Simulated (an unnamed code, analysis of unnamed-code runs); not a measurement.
## LaScO3 (Pnma), V_O hop (3.0 Å): barriers by charge state

The cell holds 39 atoms: 8 La, 8 Sc and 23 O. Its edges and angles: a = 9.939 Å, b = 8.156 Å, c = 10.018 Å, α = 65.4°, β = 48.2°, γ = 66.4°. It derives from LaScO3 (space group Pnma). Nearest the centre at fractional (0.648, 0.398, 0.352): Sc10 at 1.51 Å, O34 at 1.51 Å, La2 at 2.36 Å, O18 at 2.53 Å, O24 at 2.64 Å, La7 at 2.73 Å, O28 at 2.85 Å, Sc12 at 2.96 Å.

```yaml
method: plane-wave PAW DFT, PBE; nudged elastic band between two relaxed defect structures (and 2 further levels or steps)
program: the unnamed code and analysis of the unnamed code runs 0.2.0
settings_of_one_run: cutoff 420 eV, 1×1×1 k-mesh, hop length ideal 3.02955 Å, images 3, climbing True, optimiser quadratic models, initial path idpp, NEB f tol 0.05 eV/Å
cost: 2 runs, 3.6 min in all on 4 threads of Arm Neoverse V1, shared host (the runs of this entry)
notes: One k-point samples the zone, so gaps and level spacings can miss the band edges. The program’s warnings: symmetry auto disabled. Keep in mind: sampling at the zone centre alone can move energies of charged and open-shell states by tenths of an eV or more in cells of this size; periodic copies of the defect are only 8.2 Å apart; spin–orbit coupling, which can matter with heavy atoms, is left out.
barrier_at_charge_plus_2: 0.48 eV
barrier_at_charge_0: 1.51 eV
```

The barrier is lowest at charge +2 (0.48 eV) and highest at 0 (1.51 eV). No image-charge correction is applied.

[Logs are printed without paths, hosts, clocks, repeated set-up lines and the standing remarks that a program may print on its own settings, such as how far it seeks lower states.]

[Hosts, paths, dates, database ids (printed as entryN), source tags and the programs' standing remarks are cut or masked in the printed files.]
